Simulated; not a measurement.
## The vacancy V_Zn in ZnS (F-43m) at charge −1

Aim: the structure, spin and electronic states of V_Zn in ZnS (F-43m) with charge −1. The model is a cell of 250 host atoms with 1 Zn taken out.

Main program and level: unnamed code; plane-wave PAW DFT, PBEsol; relaxation and single points of a defect supercell at fixed charge in a uniform background.

This is a report of a sequence of runs, with most program output left out.

## Step 1: Starting point

The cell holds 249 atoms: 124 Zn and 125 S. Its edges and angles: a = 18.938 Å, b = 18.938 Å, c = 18.938 Å, α = 60.0°, β = 60.0°, γ = 60.0°. It derives from ZnS (space group F-43m). Nearest the centre at fractional (0.400, 0.400, 0.600): S116 at 2.32 Å, S76 at 2.32 Å, S66 at 2.32 Å, S68 at 2.32 Å, Zn87 at 3.79 Å, Zn176 at 3.79 Å, Zn166 at 3.79 Å, Zn136 at 3.79 Å. The cell carries charge −1.

Screening for the image-charge correction: ε∞ = 6.08, ε0 = 8.98, computed on the host (DFPT, PBEsol).

The cell's shortest repeat is 18.9 Å.

The total moment is held at 1 μB.

## Step 2: Relaxation, PBEsol

Each atom starts 0.04 Å or so off its site in a random direction: a symmetric start keeps its symmetry, and would miss off-centre moves and Jahn–Teller distortions. Forces are taken at the zone centre alone. The cell holds 1 electron more than the neutral one, with a uniform background that keeps it neutral on the whole. The electron count is odd, so at least one spin is unpaired; this run locks the moment at 1 μB.

A first try with fixed occupations did not converge (60 cycles in all, 12 s). This run has a Fermi–Dirac width of 0.01 eV.

qm1_M1.relax_smeared/input.yaml reads:

```yaml
crystal:
  lattice:
    - [0.0, 2.67817774, 2.67817774]
    - [2.67817774, 0.0, 2.67817774]
    - [2.67817774, 2.67817774, 0.0]
  atoms:
    - { symbol: Zn, position: [0.0, 0.0, 0.0] }
    - { symbol: S, position: [0.75, 0.75, 0.75] }
  supercell: [5, 5, 5]
  defects: [{ vacancy: 126 }]
total_charge: -1
basis:
  ecutwfc: 420
  xc_grid: 2
hamiltonian:
  xc: pbesol
  pseudopotentials: { kind: paw, paw: { folder: soft_1 }, xc_functional: pbe }
kpoints:
  mp_grid: { grid: [1, 1, 1] }
magnetization:
  spin_polarized: true
  initial_magnetization: 1
  spin_locking: { lock_magnetization: hard }
scf:
  occupations: { method: fermi_dirac, width: 0.01 }
  max_iter: 60
output:
  forces: true
  charged_corrections:
    epsilon: 6.08
    static_epsilon: 8.98
    defect_position: [0.4, 0.4, 0.6]
relax:
  f_tol: 0.02
  max_steps: 60
  random_displacement: { amplitude: 0.04, seed: 2255 }
checkpoint:
  write: "../qm1_M1.relax_smeared.run"
  compress: false
  write_wavefunctions: true
  write_every: 100000
```

Run with:

```bash
> dft run input.yaml --threads 32 --pin off --max-ram 84787MiB --backend cuda --events-out ev --progress --plain --runs-dir out --max-vram 78GiB
```

It took 21 s on 1 × NVIDIA GB200 with 32 threads of Arm Neoverse V2, shared host; peak memory 7.6 GiB; 70 s of CPU time.

The steps of the relaxation:

```csv
step,energy less that of the first step (eV),largest force component (eV/Å)
1,0.0000,0.7083
2,-1.4679,0.3956
3,-2.0504,0.0549
4,-2.0567,0.0168
```

The atoms that moved most (Å, from the sites as typed, ahead of the random displacement):

```csv
atom,dx,dy,dz,length
S66,0.065,0.061,0.060,0.108
S116,0.064,-0.060,-0.062,0.107
S76,-0.059,0.060,-0.062,0.104
S68,-0.058,-0.059,0.058,0.101
Zn174,0.057,0.046,-0.057,0.093
Zn117,0.058,-0.046,0.056,0.093
Zn125,0.057,0.057,-0.044,0.092
Zn166,0.055,-0.056,0.047,0.092
```

The largest force component ends at 0.0168 eV/Å, within the tolerance of 0.02 eV/Å. The energy fell by 2.06 eV, counted from the randomly displaced start.

Neighbours of the ideal centre at the end:

```csv
atom,distance (Å)
S116,2.212
S66,2.213
S76,2.216
S68,2.217
Zn117,3.707
Zn174,3.707
Zn166,3.708
Zn128,3.708
Zn125,3.708
Zn119,3.709
Zn136,3.709
Zn134,3.710
Zn79,3.710
Zn176,3.711
Zn87,3.711
Zn77,3.712
```

## Step 3: Single point

qm1_M1.gamma/input.yaml reads:

```yaml
crystal:
  checkpoint: "../qm1_M1.relax_smeared.run"
  host: checkpoint
total_charge: -1
basis:
  ecutwfc: 420
  xc_grid: 2
hamiltonian:
  xc: pbesol
  pseudopotentials: { kind: paw, paw: { folder: soft_1 }, xc_functional: pbe }
kpoints:
  mp_grid: { grid: [1, 1, 1] }
magnetization:
  spin_polarized: true
  initial_magnetization: 1
  spin_locking: { lock_magnetization: hard }
scf:
  occupations: { method: fermi_dirac, width: 0.01 }
  max_iter: 60
output:
  forces: true
  charged_corrections:
    epsilon: 6.08
    static_epsilon: 8.98
    defect_position: [0.4, 0.4, 0.6]
  eigenvalues: true
checkpoint:
  read: "../qm1_M1.relax_smeared.run"
  write: "../qm1_M1.gamma.run"
  compress: false
  write_wavefunctions: false
  write_every: 100000
```

The job ended after 5.4 s (1 × NVIDIA GB200 with 32 threads; peak memory 4.5 GiB).

The largest moments in the atoms' spheres: S68 0.07, S76 0.07, S66 0.07, S116 0.06, S70 0.01, S20 0.01 μB.

## Step 4: Single point on the relaxed structure

The energy is taken again at one point at (¼, ¼, ¼), on the same structure. This run also reports how far each state near the gap is spread, and the spin density at the nuclei.

The sampling is now one point at (¼, ¼, ¼).

qm1_M1.quarter/input.yaml, as its differences from qm1_M1.gamma/input.yaml of step 3:

```diff
@@ -11,3 +11,3 @@
 kpoints:
-  mp_grid: { grid: [1, 1, 1] }
+  mp_grid: { grid: [1, 1, 1], shift: [0.25, 0.25, 0.25] }
 magnetization:
@@ -26,5 +26,7 @@
   eigenvalues: true
+  eigenstates: { localisation: true }
+  efg: {}
 checkpoint:
   read: "../qm1_M1.relax_smeared.run"
-  write: "../qm1_M1.gamma.run"
+  write: "../qm1_M1.quarter.run"
   compress: false
```

It took 37 s on 1 × NVIDIA GB200 with 32 threads; peak memory 6.5 GiB.

Under PBEsol at one point at (¼, ¼, ¼) the largest force component on this structure is 0.09 eV/Å.

States next to the filling edge at the first k-point, on the run's own zero (eigenstates.tsv). The participation number counts the atoms that a state is spread over, of 249; bands count from 0.

```csv
spin,band,energy (eV),occupation,participation,largest share on,share
down,1114,5.730,1.00,133.2,S68,0.02
down,1115,5.856,1.00,90.6,S76,0.06
down,1116,5.856,1.00,90.7,S68,0.07
down,1117,6.066,0.94,6.5,S66,0.37
down,1118,6.093,0.54,17.4,S116,0.18
down,1119,6.094,0.52,16.7,S68,0.21
down,1120,8.265,0.00,243.4,Zn41,0.01
down,1121,9.069,0.00,243.2,Zn15,0.01
down,1122,9.208,0.00,211.6,Zn65,0.01
down,1123,9.320,0.00,221.5,Zn5,0.01
down,1124,9.324,0.00,227.6,Zn53,0.01
up,1114,5.715,1.00,121.7,S116,0.04
up,1115,5.824,1.00,73.9,S68,0.08
up,1116,5.825,1.00,73.6,S116,0.08
up,1117,6.022,1.00,8.5,S66,0.32
up,1118,6.024,1.00,39.0,S76,0.10
up,1119,6.026,1.00,33.9,S116,0.13
up,1120,8.262,0.00,243.5,Zn41,0.01
up,1121,9.067,0.00,243.4,Zn15,0.01
up,1122,9.208,0.00,212.9,Zn65,0.01
up,1123,9.319,0.00,222.0,Zn5,0.01
up,1124,9.323,0.00,227.7,Zn53,0.01
```

The largest moments in the atoms' spheres: S68 0.08, S76 0.08, S116 0.07, S66 0.03, S60 0.01, S20 0.01 μB.

Contact couplings A = (2/3) μ0 ge μB gN μN ρs / (2S h), for each element's most abundant magnetic isotope:

```csv
atom,isotope,distance from the centre (Å),contact spin density (e/Å³),A (MHz)
S68,33S,2.22,0.263,13.4
S76,33S,2.22,0.253,12.9
S116,33S,2.21,0.241,12.3
Zn128,67Zn,3.71,-0.0751,-3.1
Zn119,67Zn,3.71,-0.0745,-3.1
Zn79,67Zn,3.71,-0.0738,-3.1
Zn136,67Zn,3.71,-0.0734,-3.0
Zn176,67Zn,3.71,-0.0731,-3.0
Zn134,67Zn,3.71,-0.0713,-3.0
Zn87,67Zn,3.71,-0.0710,-2.9
```

From the caveats of place-levels on the PBEsol run of this state at one point at (¼, ¼, ¼), each cut to its opening words:

- charge −1 (1 μB): how wide its charge is, is not read beside other atoms or cores, and a band state would take no correction

## Step 5: Outcome

| Property | Result |
| --- | --- |
| charge | −1 |
| total moment | 1.00 μB, locked in the input |
| energy gained in the first finished relaxation of this state as set up | 2.06 eV, from the randomly displaced start |
| largest displacement from the ideal sites | 0.11 Å |
| atoms nearest to the centre | S 2.21, S 2.21, S 2.22, S 2.22, Zn 3.71, Zn 3.71, Zn 3.71, Zn 3.71, Zn 3.71, Zn 3.71, Zn 3.71, Zn 3.71, Zn 3.71, Zn 3.71 Å |
| correction by place-levels, image charge and alignment (PBEsol) | 0.20 eV |
| largest moment in an atom's sphere | 0.07 μB on S68, 2.2 Å from the centre; 3 others come within a tenth of that |
| states at the filling edge | filled in part |
| largest moment in an atom's sphere | 0.08 μB on S68, 2.2 Å from the centre; 2 others come within a tenth of that |

At charge −1 the cell relaxes by 2.06 eV from its start (a figure that depends in part on that start) in its first finished relaxation; after the last one (PBEsol) atoms stand up to 0.11 Å from the ideal sites. place-levels (PBEsol) holds charge −1 at 1 μB, and puts (−1/−2) at 0.57 eV above the valence top, with a gap of 2.08 eV. The energy fell by 2.057 eV from the randomly displaced start; against the sites as typed, S66 ends farthest off, by 0.11 Å. Under PBEsol at one point at (¼, ¼, ¼), some levels at the filling edge are filled in part, under a smearing of 0.01 eV. Fixed occupations did not converge here, and a width of 0.01 eV did. Limits: one k-point off the zone centre stands for the whole zone; PBEsol makes the gap too small and tends to spread out bound carriers.

[Logs are printed without paths, hosts, clocks, repeated set-up lines and the standing remarks that a program may print on its own settings, such as how far it seeks lower states.]

[Hosts, paths, dates, database ids (printed as entryN), source tags and the programs' standing remarks are cut or masked in the printed files.]

[A defect's name tells the site on which it was built; relaxed atoms can leave that site.]

[For some hosts the program warned that the k-mesh of the response run may be too coarse for force constants and the static dielectric constant; such warnings are not shown here.]
